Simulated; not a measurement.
# Sc_Al (+1) in a 72-atom cell of AlN (P6_3mc)

Aim: the structure, spin and electronic states of Sc_Al in AlN (P6_3mc) with charge +1. The model is a cell of 72 host atoms with 1 Al taken out and 1 Sc put in.

Program: an electronic-structure code. Level of theory: plane-wave PAW DFT, r2SCAN and HSE06; relaxation and single points of a defect supercell at fixed charge in a uniform background. Results are calculated unless marked as measured.

**1. Set-up**

The cell holds 72 atoms: 35 Al, 36 N and 1 Sc. Cell: a = 9.320 Å, b = 9.320 Å, c = 9.956 Å, α = 90.0°, β = 90.0°, γ = 120.0°. It derives from AlN (space group P6_3mc). Nearest the centre at fractional (0.444, 0.556, 0.500): Sc34 at 0.00 Å, N11 at 1.89 Å, N43 at 1.89 Å, N35 at 1.89 Å, N40 at 1.90 Å, Al9 at 3.07 Å, Al13 at 3.07 Å, Al41 at 3.07 Å. The cell carries charge +1.

As a file:

```xyz
72
Lattice="9.3196 0.0000 0.0000 -4.6598 8.0710 0.0000 0.0000 0.0000 9.9565" Properties=species:S:1:pos:R:3 pbc="T T T"
Al    1.5533    0.8968    2.4852
Al    0.0000    1.7936    4.9743
N     1.5533    0.8968    4.3848
N     0.0000    1.7936    1.8957
Al    1.5533    0.8968    7.4634
Al    0.0000    1.7936    9.9525
N     1.5533    0.8968    9.3631
N     0.0000    1.7936    6.8739
Al    0.0000    3.5871    2.4852
Al   -1.5533    4.4839    4.9743
N     0.0000    3.5871    4.3848
N    -1.5533    4.4839    1.8957
Al    0.0000    3.5871    7.4634
Al   -1.5533    4.4839    9.9525
N     0.0000    3.5871    9.3631
N    -1.5533    4.4839    6.8739
Al   -1.5533    6.2774    2.4852
Al   -3.1065    7.1742    4.9743
N    -1.5533    6.2774    4.3848
N    -3.1065    7.1742    1.8957
Al   -1.5533    6.2774    7.4634
Al   -3.1065    7.1742    9.9525
N    -1.5533    6.2774    9.3631
N    -3.1065    7.1742    6.8739
Al    4.6598    0.8968    2.4852
Al    3.1065    1.7936    4.9743
N     4.6598    0.8968    4.3848
N     3.1065    1.7936    1.8957
Al    4.6598    0.8968    7.4634
Al    3.1065    1.7936    9.9525
N     4.6598    0.8968    9.3631
N     3.1065    1.7936    6.8739
Al    3.1065    3.5871    2.4852
Sc    1.5533    4.4839    4.9743
N     3.1065    3.5871    4.3848
N     1.5533    4.4839    1.8957
Al    3.1065    3.5871    7.4634
Al    1.5533    4.4839    9.9525
N     3.1065    3.5871    9.3631
N     1.5533    4.4839    6.8739
Al    1.5533    6.2774    2.4852
Al    0.0000    7.1742    4.9743
N     1.5533    6.2774    4.3848
N     0.0000    7.1742    1.8957
Al    1.5533    6.2774    7.4634
Al    0.0000    7.1742    9.9525
N     1.5533    6.2774    9.3631
N     0.0000    7.1742    6.8739
Al    7.7663    0.8968    2.4852
Al    6.2130    1.7936    4.9743
N     7.7663    0.8968    4.3848
N     6.2130    1.7936    1.8957
Al    7.7663    0.8968    7.4634
Al    6.2130    1.7936    9.9525
N     7.7663    0.8968    9.3631
N     6.2130    1.7936    6.8739
Al    6.2130    3.5871    2.4852
Al    4.6598    4.4839    4.9743
N     6.2130    3.5871    4.3848
N     4.6598    4.4839    1.8957
Al    6.2130    3.5871    7.4634
Al    4.6598    4.4839    9.9525
N     6.2130    3.5871    9.3631
N     4.6598    4.4839    6.8739
Al    4.6598    6.2774    2.4852
Al    3.1065    7.1742    4.9743
N     4.6598    6.2774    4.3848
N     3.1065    7.1742    1.8957
Al    4.6598    6.2774    7.4634
Al    3.1065    7.1742    9.9525
N     4.6598    6.2774    9.3631
N     3.1065    7.1742    6.8739
```

Screening for the image-charge correction: ε∞ = (4.49, 4.49, 4.72), ε0 = (8.15, 8.15, 9.65), computed on the host (DFPT, PBEsol, on the r2SCAN cell), and a cell off the functional's own equilibrium shifts the ionic part.

The cell's shortest repeat is 9.3 Å.

The run is spin-polarised, with the moment locked to 1 μB.

**2. Geometry, r2SCAN**

Random displacements of about 0.05 Å break the site symmetry at the start, so that the relaxation can reach a distorted minimum if there is one. Forces are taken at one point at (¼, ¼, ¼). The cell holds 1 electron fewer than the neutral one, with a uniform background that keeps it neutral on the whole. The electron count is odd, so at least one spin is unpaired; this run locks the moment at 1 μB.

qp1_M1.relax/input.yaml

```yaml
crystal:
  lattice:
    - [3.10652185, 3.0e-08, 0.0]
    - [-1.55326095, 2.69032682, 0.0]
    - [0.0, 0.0, 4.97823886]
  atoms:
    - { symbol: Al, position: [0.666667, 0.333333, 0.499203] }
    - { symbol: Al, position: [0.333333, 0.666667, 0.999203] }
    - { symbol: "N", position: [0.666667, 0.333333, 0.880797] }
    - { symbol: "N", position: [0.333333, 0.666667, 0.380797] }
  supercell: [3, 3, 2]
  defects: [{ substitution: { at: 33, symbol: Sc } }]
total_charge: 1
basis:
  ecutwfc: 500
  xc_grid: 2
hamiltonian:
  xc: r2scan
  pseudopotentials: { kind: paw, paw: { folder: soft_1 } }
kpoints:
  mp_grid: { grid: [1, 1, 1], shift: [0.25, 0.25, 0.25] }
magnetization:
  spin_polarized: true
  initial_magnetization: 1
  spin_locking: { lock_magnetization: hard }
scf:
  occupations: { method: fixed }
  max_iter: 100
output:
  forces: true
  charged_corrections:
    epsilon: [4.49, 4.49, 4.72]
    static_epsilon: [8.15, 8.15, 9.65]
    defect_position: [0.444444, 0.555556, 0.499602]
relax:
  f_tol: 0.02
  max_steps: 60
  random_displacement: { amplitude: 0.05, seed: 217 }
checkpoint:
  write: "../qp1_M1.relax.run"
  compress: false
  write_wavefunctions: true
  write_every: 100000
```

Launch:

```console
$ dft run input.yaml --threads 8 --pin off --max-ram 18841MiB --backend cpu --events-out ev --progress --plain --runs-dir out
```

Numbers of over 12 decimals in the logs are rounded to 6 here.

Log:

```text
[... repeated set-up lines and file paths are left out, and long positions are rounded to six places ...]
Warning: This run holds its total moment fixed (magnetization.spin_locking.lock_magnetization: hard) and mixes its density by anderson or broyden (scf.mixing.algorithm, typed or taken by auto). [...]
Engine: dft, aarch64-unknown-linux-gnu
Pseudopotentials: kind: paw
Pseudopotential: Al, paw, valence charge 3, recommended cutoff 500 eV (meta_gga), soft_1/Al.paw
Pseudopotential: N, paw, valence charge 5, recommended cutoff 500 eV (meta_gga), soft_1/N.paw
Pseudopotential: Sc, paw, valence charge 11, recommended cutoff 500 eV (meta_gga), soft_1/Sc.paw
Functional definition: r2SCAN
  parameter k0 = 0.174
  parameter k1 = 0.065
  parameter a1 = 4.9479
  exchange = r2scan_x(k0 = k0, k1 = k1, a1 = a1)
  correlation = r2scan_c
Crystal: 72 atoms, lattice volume = 748.907 Å³
Basis set: ecut = 500 eV, 18913 PW (Γ), exchange–correlation on 144×144×150 points (8 copies of the dense FFT grid, shifted against one another)
Bands: 220, of which v1, the nominal top of the filled ones, is band 148 counted from 1 (147 counted from 0)
Symmetry: 1 space group operations
k-points: 1
Non-local potential: Al, projectors of the file, l = 0: 2, l = 1: 2, l = 2: 1
Non-local potential: N, projectors of the file, l = 0: 2, l = 1: 2, l = 2: 1
Non-local potential: Sc, projectors of the file, l = 0: 3, l = 1: 2, l = 2: 3, l = 3: 1
PAW form: soft (Blöchl's): semilocal exchange-correlation on the pseudo side does not see the compensation charge
PAW frozen core: Al, regenerated for the run's functional (the file was generated under x = pbe(κ = 0.804, μ = 0.219515), c = pbe(β = 0.066725))
PAW frozen core: N, regenerated for the run's functional (the file was generated under x = pbe(κ = 0.804, μ = 0.219515), c = pbe(β = 0.066725))
PAW frozen core: Sc, regenerated for the run's functional (the file was generated under x = pbe(κ = 0.804, μ = 0.219515), c = pbe(β = 0.066725))
PAW one-centre angular grid: Al, 302 points (default); XC on 160 Gauss nodes
PAW one-centre angular grid: N, 302 points (default); XC on 160 Gauss nodes
PAW one-centre angular grid: Sc, 590 points (default); XC on 224 Gauss nodes
Initial density: superposition of atomic densities (chi_scale 0.1, normalization cell, long waves kept (reshape's long-wave potential 0.25 eV rms))
Starting moments: Σ|m| = 1 μB on 72 of 72 sites
Initial wavefunctions: pseudopotential atomic-orbital guess
Functional: x = r2scan, c = r2scan; τ floored in thin density (d = 2e-4 eV/Å³)
SCF iter   1: F=—  HF=-35072.127851 eV  |F-HF|=—  |Δ(HF+E_count)|=         —  Δρ=6.89e-2 (↑6.89e-2 ↓6.79e-2)  dr2=1.80e2  dr2_τ=4.88e0  dr2_m=6.26e-2  M=1.000 μB ∫|m|=1.006 μB  β_m=1.20  ethr=3.10e-3  ⟨swp⟩=4.0  Hψ=1498  notcnv=0  defer=140
preconditioner: auto → Resta (q_TF=auto, 2.336 Å⁻¹)  ε∞=3.4  [insulator: Δε(μ)=0.087 eV  Ē_g=14.782 eV  n_scr=162 (ndim 8)  ℏωp=23.0 eV  f_vac=0.000  ε∞_Penn≈3.4]
spin=Collinear: Resta preconditioning applied to the charge; magnetization (m = ρ↑ − ρ↓) channel mixes plain (no charge-response kernel on spin).
SCF iter   2: F=—  HF=-35035.650074 eV  |F-HF|=—  |Δ(HF+E_count)|=    3.65e1  Δρ=3.60e-2 (↑3.60e-2 ↓3.58e-2)  dr2=5.18e1  dr2_τ=3.72e-1  dr2_m=2.69e-3  M=1.000 μB ∫|m|=1.144 μB  β_m=1.20  ethr=3.10e-3  ⟨swp⟩=3.0  Hψ=766  notcnv=0  defer=139  κ⁻¹=1.0e0(r=1)
SCF iter   3: F=—  HF=-35029.354471 eV  |F-HF|=—  |Δ(HF+E_count)|=    6.30e0  Δρ=1.76e-2 (↑1.75e-2 ↓1.76e-2)  dr2=6.13e0  dr2_τ=6.27e-2  dr2_m=5.28e-3  M=1.000 μB ∫|m|=1.201 μB  β_m=1.20  ethr=3.10e-3  ⟨swp⟩=3.5  Hψ=1089  notcnv=0  defer=135  κ⁻¹=6.3e-2(r=2)
SCF iter   4: F=—  HF=-35029.941743 eV  |F-HF|=—  |Δ(HF+E_count)|=   5.87e-1  Δρ=1.19e-2 (↑1.19e-2 ↓1.19e-2)  dr2=2.13e0  dr2_τ=3.15e-2  dr2_m=1.15e-3  M=1.000 μB ∫|m|=1.174 μB  β_m=1.20  ethr=2.08e-3  ⟨swp⟩=3.0  Hψ=801  notcnv=0  defer=130  κ⁻¹=6.9e-3(r=3)
SCF iter   5: F=—  HF=-35030.122758 eV  |F-HF|=—  |Δ(HF+E_count)|=   1.81e-1  Δρ=2.49e-3 (↑2.24e-3 ↓2.49e-3)  dr2=1.52e-1  dr2_τ=1.90e-3  dr2_m=1.77e-3  M=1.000 μB ∫|m|=1.168 μB  β_m=1.20  ethr=7.21e-4  ⟨swp⟩=3.0  Hψ=328  notcnv=0  defer=141  κ⁻¹=5.0e-4(r=4)
SCF iter   6: F=—  HF=-35030.133856 eV  |F-HF|=—  |Δ(HF+E_count)|=   1.11e-2  Δρ=1.06e-3 (↑9.50e-4 ↓1.06e-3)  dr2=2.17e-2  dr2_τ=5.39e-4  dr2_m=1.27e-3  M=1.000 μB ∫|m|=1.172 μB  β_m=1.20  ethr=5.17e-5  ⟨swp⟩=3.0  Hψ=755  notcnv=0  defer=141  κ⁻¹=2.1e-4(r=5)
SCF iter   7: F=—  HF=-35030.138575 eV  |F-HF|=—  |Δ(HF+E_count)|=   4.72e-3  Δρ=6.28e-4 (↑6.01e-4 ↓6.28e-4)  dr2=7.25e-3  dr2_τ=1.36e-4  dr2_m=1.32e-4  M=1.000 μB ∫|m|=1.169 μB  β_m=1.20  ethr=7.37e-6  ⟨swp⟩=3.5  Hψ=567  notcnv=0  defer=141  κ⁻¹=7.3e-5(r=6)
SCF iter   8: F=—  HF=-35030.139196 eV  |F-HF|=—  |Δ(HF+E_count)|=   6.21e-4  Δρ=3.96e-4 (↑3.78e-4 ↓3.96e-4)  dr2=2.47e-3  dr2_τ=4.50e-5  dr2_m=4.23e-5  M=1.000 μB ∫|m|=1.170 μB  β_m=1.20  ethr=2.46e-6  ⟨swp⟩=2.5  Hψ=523  notcnv=0  defer=141  κ⁻¹=1.3e-5(r=7)
SCF iter   9: F=—  HF=-35030.139555 eV  |F-HF|=—  |Δ(HF+E_count)|=   3.59e-4  Δρ=2.22e-4 (↑2.04e-4 ↓2.22e-4)  dr2=7.55e-4  dr2_τ=1.40e-5  dr2_m=2.04e-5  M=1.000 μB ∫|m|=1.169 μB  β_m=1.20  ethr=8.38e-7  ⟨swp⟩=3.0  Hψ=633  notcnv=0  defer=141  κ⁻¹=4.9e-6(r=8)
SCF iter  10: F=—  HF=-35030.139757 eV  |F-HF|=—  |Δ(HF+E_count)|=   2.02e-4  Δρ=9.79e-5 (↑7.99e-5 ↓9.79e-5)  dr2=1.92e-4  dr2_τ=2.30e-6  dr2_m=7.47e-6  M=1.000 μB ∫|m|=1.169 μB  β_m=1.20  ethr=2.56e-7  ⟨swp⟩=2.0  Hψ=608  notcnv=0  defer=141  κ⁻¹=3.0e-6(r=8)
SCF iter  11: F=—  HF=-35030.139790 eV  |F-HF|=—  |Δ(HF+E_count)|=   3.36e-5  Δρ=5.48e-5 (↑3.49e-5 ↓5.48e-5)  dr2=5.23e-5  dr2_τ=8.78e-7  dr2_m=4.24e-6  M=1.000 μB ∫|m|=1.169 μB  β_m=1.20  ethr=6.51e-8  ⟨swp⟩=2.5  Hψ=593  notcnv=0  defer=141  κ⁻¹=1.4e-5(r=8)
SCF iter  12: F=—  HF=-35030.139795 eV  |F-HF|=—  |Δ(HF+E_count)|=   4.84e-6  Δρ=2.80e-5 (↑1.88e-5 ↓2.80e-5)  dr2=1.23e-5  dr2_τ=2.51e-7  dr2_m=1.00e-6  M=1.000 μB ∫|m|=1.169 μB  β_m=1.20  ethr=1.77e-8  ⟨swp⟩=2.5  Hψ=595  notcnv=0  defer=141  κ⁻¹=5.1e-6(r=8)
SCF iter  13: F=—  HF=-35030.139794 eV  |F-HF|=—  |Δ(HF+E_count)|=   5.64e-7  Δρ=1.42e-5 (↑1.31e-5 ↓1.42e-5)  dr2=2.94e-6  dr2_τ=7.37e-8  dr2_m=9.64e-8  M=1.000 μB ∫|m|=1.169 μB  β_m=1.20  ethr=3.39e-9  ⟨swp⟩=3.0  Hψ=956  notcnv=0  κ⁻¹=1.7e-5(r=8)
SCF iter  14: F=-35030.139794 eV  HF=-35030.139794 eV  |F-HF|=8.81e-8  |Δ(HF+E_count)|=   6.39e-7  Δρ=7.52e-6 (↑6.82e-6 ↓7.52e-6)  dr2=7.26e-7  dr2_τ=2.28e-8  dr2_m=2.50e-8  M=1.000 μB ∫|m|=1.169 μB  ethr=9.98e-10  ⟨swp⟩=2.0  Hψ=743  notcnv=0
SCF 1 converged in 14 iterations: F = -35030.139794 eV  dr2 = 7.26e-7
[...]
SCF iter   5: F=—  HF=-35033.216121 eV  |F-HF|=—  |Δ(HF+E_count)|=   8.12e-7  Δρ=1.82e-5 (↑1.24e-5 ↓1.82e-5)  dr2=5.36e-6  dr2_τ=8.74e-8  dr2_m=3.98e-7  M=1.000 μB ∫|m|=1.169 μB  β_m=1.20  ethr=6.48e-9  ⟨swp⟩=2.0  Hψ=558  notcnv=0  defer=134  κ⁻¹=7.7e-3(r=4)
SCF iter   6: F=—  HF=-35033.216121 eV  |F-HF|=—  |Δ(HF+E_count)|=   3.46e-8  Δρ=5.44e-6 (↑5.28e-6 ↓5.44e-6)  dr2=5.66e-7  dr2_τ=7.15e-9  dr2_m=2.91e-9  M=1.000 μB ∫|m|=1.169 μB  β_m=1.20  ethr=1.82e-9  ⟨swp⟩=2.0  Hψ=599  notcnv=0  defer=134  κ⁻¹=1.1e-3(r=5)
SCF iter   7: F=—  HF=-35033.216121 eV  |F-HF|=—  |Δ(HF+E_count)|=   1.14e-7  Δρ=2.81e-6 (↑2.81e-6 ↓2.79e-6)  dr2=1.38e-7  dr2_τ=1.59e-9  dr2_m=1.19e-9  M=1.000 μB ∫|m|=1.169 μB  β_m=1.20  ethr=1.92e-10  ⟨swp⟩=2.0  Hψ=596  notcnv=0  defer=134  κ⁻¹=1.6e-4(r=6)
SCF iter   8: F=—  HF=-35033.216121 eV  |F-HF|=—  |Δ(HF+E_count)|=   3.84e-8  Δρ=1.15e-6 (↑1.13e-6 ↓1.15e-6)  dr2=2.31e-8  dr2_τ=3.69e-10  dr2_m=9.44e-10  M=1.000 μB ∫|m|=1.169 μB  β_m=1.20  ethr=3.39e-11  ⟨swp⟩=3.0  Hψ=1036  notcnv=0  κ⁻¹=7.6e-5(r=7)
SCF iter   9: F=—  HF=-35033.216121 eV  |F-HF|=—  |Δ(HF+E_count)|=   1.08e-8  Δρ=6.36e-7 (↑4.62e-7 ↓6.36e-7)  dr2=5.63e-9  dr2_τ=8.14e-11  dr2_m=3.01e-10  M=1.000 μB ∫|m|=1.169 μB  β_m=1.20  ethr=7.82e-12  ⟨swp⟩=2.0  Hψ=743  notcnv=0  κ⁻¹=1.4e-5(r=8)
SCF iter  10: F=-35033.216121 eV  HF=-35033.216121 eV  |F-HF|=3.57e-10  |Δ(HF+E_count)|=   2.13e-9  Δρ=3.37e-7 (↑2.70e-7 ↓3.37e-7)  dr2=1.57e-9  dr2_τ=2.93e-11  dr2_m=9.56e-11  M=1.000 μB ∫|m|=1.169 μB  ethr=1.91e-12  ⟨swp⟩=2.0  Hψ=743  notcnv=0
SCF 6 converged in 10 iterations: F = -35033.216121 eV  dr2 = 1.57e-9
relax step   6: F+E_penalty+E_count = -35033.21612090 eV  Δ(F+E_penalty+E_count) = -2.596e-4 eV  max|allowed force component| = 1.424e-2 eV/Å  Δτ_max = 0.0029 Å  (10 SCF iters, accepted)
NSCF: frozen V_eff on 1 k-points
the band table was solved once a step of the walk had ended and its energy, with any forces and stress, was formed, with the checks that follow a solve (2439 applications of the Hamiltonian). They found nothing against the state; [...]
iter 1 solved again at ethr=1.00e-12 eV; its pass at ethr=3.10e-3 eV (dr2=1.61e-9 eV) is discarded
SCF iter   1: F=—  HF=-35033.216121 eV  |F-HF|=—  |Δ(HF+E_count)|=         —  Δρ=3.37e-7 (↑2.70e-7 ↓3.37e-7)  dr2=1.57e-9  dr2_τ=2.93e-11  dr2_m=9.48e-11  M=1.000 μB ∫|m|=1.169 μB  β_m=1.20  ethr=1.00e-12  ⟨swp⟩=2.5  Hψ=1543  notcnv=0
SCF iter   2: F=-35033.216121 eV  HF=-35033.216121 eV  |F-HF|=3.06e-10  |Δ(HF+E_count)|=  3.27e-10  Δρ=2.04e-7 (↑1.98e-7 ↓2.04e-7)  dr2=7.60e-10  dr2_τ=8.58e-12  dr2_m=3.28e-12  M=1.000 μB ∫|m|=1.169 μB  ethr=1.00e-12  ⟨swp⟩=2.0  Hψ=630  notcnv=0
SCF 7 converged in 2 iterations: F = -35033.216121 eV  dr2 = 7.60e-10
NSCF: frozen V_eff on 1 k-points
the band table was solved once a step of the walk had ended and its energy, with any forces and stress, was formed, with the checks that follow a solve (1560 applications of the Hamiltonian). They found nothing against the state; [...]
SCF converged after 2 iterations
Stability not checked: this state was not tested for a lower state beside it, because the mixer in use, unlike msr1, does not test its closes by its own steps (another_mixer; see scf.mixing.algorithm and scf.lower_state_search)
Magnetization: 1.0000 μB (148.0000 up, 147.0000 down)
Absolute magnetization: 1.1733 μB (∫|ρ↑−ρ↓|, with the PAW one-centre terms)
Spin contamination: 0.0008 ħ² per cell (⟨S²⟩ above its minimum at these occupations)
Per-site moments (μB) at R_I (Å): [(0.000206111, 0.776011), (0.00033992, 0.768542), (0.018647, 0.778927), [... 69 left out ...]
Free energy (F): -35033.216121 eV
Harris-Foulkes:  -35033.216121 eV  (|F-HF|=3.06e-10)
Internal energy: -35033.216121 eV  (E = F + TS)
E sigma→0 (E₀):  -35033.216121 eV
Fermi energy:    6.783154 (↑ 6.755644, ↓ 6.783154) eV
--- Per-component energies (eV) ---
  E_band       = 251.672288
  E_kinetic    = 5855.887260
  E_local      = -8659.914267  (includes V_loc(G=0)·N_el)
  E_nonlocal   = 1701.553048
  E_hartree    = 3249.815153
  E_xc         = -3506.268802
  E_vxc        = -4317.584987  (∫ρ·V_xc dr)
  E_paw        = -22302.344748  (= ΣΔE_a)
  E_vpaw       = -1060.189946  (= ΣTr[D̂ρ^β])
  E_aug_tail   = 0.000412  (compensation charges beyond the density's cutoff)
  E_vtau       = 232.290424  (kinetic-family band-sum trace: ∫τ·v_τ [+ j·A + Jᵃ·Aᵃ] dr)
  E_ewald      = -11368.537569
  E_core_change = -3.406608  (= ΣΔE_core)
  E_smearing   = -0.000000  (= −TS)
  E_closure    = 0.000000  (closes the sum)
  E_deformation_potential = 17.458072  (in the stress; not in F)
  Σ components = -35033.216121   (vs F -35033.216121, Δ=0.00e0)
--- Forces (eV/Å), atoms counted from 1 ---
  atom   1  Al     0.00242280    -0.00306188    -0.00230883
  atom   2  Al    -0.00051634     0.00198184    -0.00025743
  [... 6 atoms left out ...]
  atom   9  Al     0.00475314    -0.00010628    -0.00107905
  [... 1 atom left out ...]
  atom  11  N     -0.00554815    -0.00328986     0.00189804
  [... 1 atom left out ...]
  atom  13  Al     0.00776599     0.00549640    -0.00114515
  [... 20 atoms left out ...]
  atom  34  Sc    -0.00154922    -0.00258316     0.00281983
  atom  35  N      0.00479629    -0.00676785    -0.00359814
  [... 1 atom left out ...]
  atom  37  Al    -0.00796690     0.00593731     0.00330970
  [... 2 atoms left out ...]
  atom  40  N      0.00061342    -0.00056782    -0.00771670
  atom  41  Al    -0.00081174    -0.00434805    -0.00337124
  [... 1 atom left out ...]
  atom  43  N     -0.00015076     0.01424355    -0.00302784
  [... 1 atom left out ...]
  atom  45  Al    -0.00132117    -0.00823444     0.00401856
  [... 27 atoms left out ...]
  max |Σ_I F_I| component: 2.72e-3 eV/Å
--- Charged-cell corrections in eV (Makov–Payne, q = +1.000 e, ε = [8.150, 8.150, 9.650]) ---
  F (periodic)     = -35033.216121  (uncorrected; the corrections below are reported, never added to it)
  E_corr1          = +0.262777  (monopole, q²α_M/2ε̄L, of the cell on which ε is isotropic)
  F Makov-Payne    = -35032.953343  (F + E_corr1; no measured alignment; for a localised charge, not one spread in a band: unchecked)
  no potential alignment in this run, which stands beside a crystal: run the host's input off dft write-host-input, and read the two finished runs by dft place-levels (neither reads a slab, a wire or a sheet, whose cell leaves a vacuum)
--- Band table (eV) ---
  k-point 0 ↑: bands = ["-41.6218", "-19.4859", "-19.4624", "-19.4590", [... 212 left out ...] "17.8673", "17.9072", "17.9181", "17.9876"]
  k-point 0 ↓: bands = ["-41.6118", "-19.4673", "-19.4621", "-19.4436", [... 212 left out ...] "17.8805", "17.9205", "17.9322", "18.0010"]
--- Relaxed structure (6 steps of the walk, 6 accepted, 0 SCFs on fresh bases) ---
  F+E_penalty+E_count = -35033.21612090 eV   max|allowed force component| = 1.424e-2 eV/Å
  atoms:
    - { symbol: Al, position: [0.222054, 0.110611, 0.248471] }
    - { symbol: Al, position: [0.107716, 0.219463, 0.498621] }
    [... 6 atoms left out ...]
    - { symbol: Al, position: [0.217834, 0.441990, 0.245679] }
    [... 1 atom left out ...]
    - { symbol: N, position: [0.204549, 0.435838, 0.434286] }
    [... 1 atom left out ...]
    - { symbol: Al, position: [0.220099, 0.443306, 0.752601] }
    [... 20 atoms left out ...]
    - { symbol: Sc, position: [0.444590, 0.555660, 0.494757] }
    - { symbol: N, position: [0.563928, 0.435725, 0.434297] }
    [... 1 atom left out ...]
    - { symbol: Al, position: [0.556450, 0.443137, 0.752343] }
    [... 2 atoms left out ...]
    - { symbol: N, position: [0.444693, 0.555395, 0.703352] }
    - { symbol: Al, position: [0.557663, 0.781854, 0.245358] }
    [... 1 atom left out ...]
    - { symbol: N, position: [0.564780, 0.796800, 0.433923] }
    [... 1 atom left out ...]
    - { symbol: Al, position: [0.556476, 0.779710, 0.752201] }
    [... 27 atoms left out ...]
```

The job ended after 2.1 min (8 threads of Arm Neoverse V1, shared host; peak memory 2.8 GiB).

The steps of the relaxation:

| step | energy less that of the first step (eV) | largest force component (eV/Å) |
| --- | --- | --- |
| 1 | 0.0000 | 4.7685 |
| 2 | -2.3168 | 1.6120 |
| 3 | -3.0488 | 0.5476 |
| 4 | -3.0732 | 0.1390 |
| 5 | -3.0761 | 0.0318 |
| 6 | -3.0763 | 0.0142 |

The atoms that moved most (Å, from the sites as typed, ahead of the random displacement, the mean shift of all atoms taken out):

| atom | dx | dy | dz | length |
| --- | --- | --- | --- | --- |
| N43 | -0.003 | 0.154 | -0.056 | 0.164 |
| N11 | -0.125 | -0.069 | -0.052 | 0.152 |
| N35 | 0.118 | -0.070 | -0.052 | 0.146 |
| N40 | 0.002 | 0.000 | 0.138 | 0.138 |
| Al33 | 0.034 | -0.019 | -0.030 | 0.049 |
| Al41 | 0.000 | 0.034 | -0.033 | 0.047 |
| Al9 | -0.030 | -0.019 | -0.030 | 0.047 |
| N36 | 0.005 | -0.002 | 0.045 | 0.045 |

The largest force component ends at 0.0142 eV/Å, within the tolerance of 0.02 eV/Å. The energy fell by 3.08 eV, counted from the randomly displaced start.

Neighbours of Sc34 at the end:

| atom | distance (Å) |
| --- | --- |
| N35 | 2.023 |
| N11 | 2.029 |
| N43 | 2.038 |
| N40 | 2.077 |
| N36 | 2.995 |
| Al41 | 3.082 |
| Al9 | 3.082 |
| Al33 | 3.084 |
| Al58 | 3.132 |
| Al66 | 3.133 |
| Al10 | 3.134 |
| Al42 | 3.135 |
| Al26 | 3.135 |
| Al2 | 3.137 |
| Al45 | 3.137 |
| Al37 | 3.140 |

[end of part 1 of 3]

[Logs are printed without paths, hosts, clocks, repeated set-up lines and the standing remarks that a program may print on its own settings, such as how far it seeks lower states.]

[Hosts, paths, dates, database ids (printed as entryN), source tags and the programs' standing remarks are cut or masked in the printed files.]

[A defect's name tells the site on which it was built; relaxed atoms can leave that site.]

[For some hosts the program warned that the k-mesh of the response run may be too coarse for force constants and the static dielectric constant; such warnings are not shown here.]
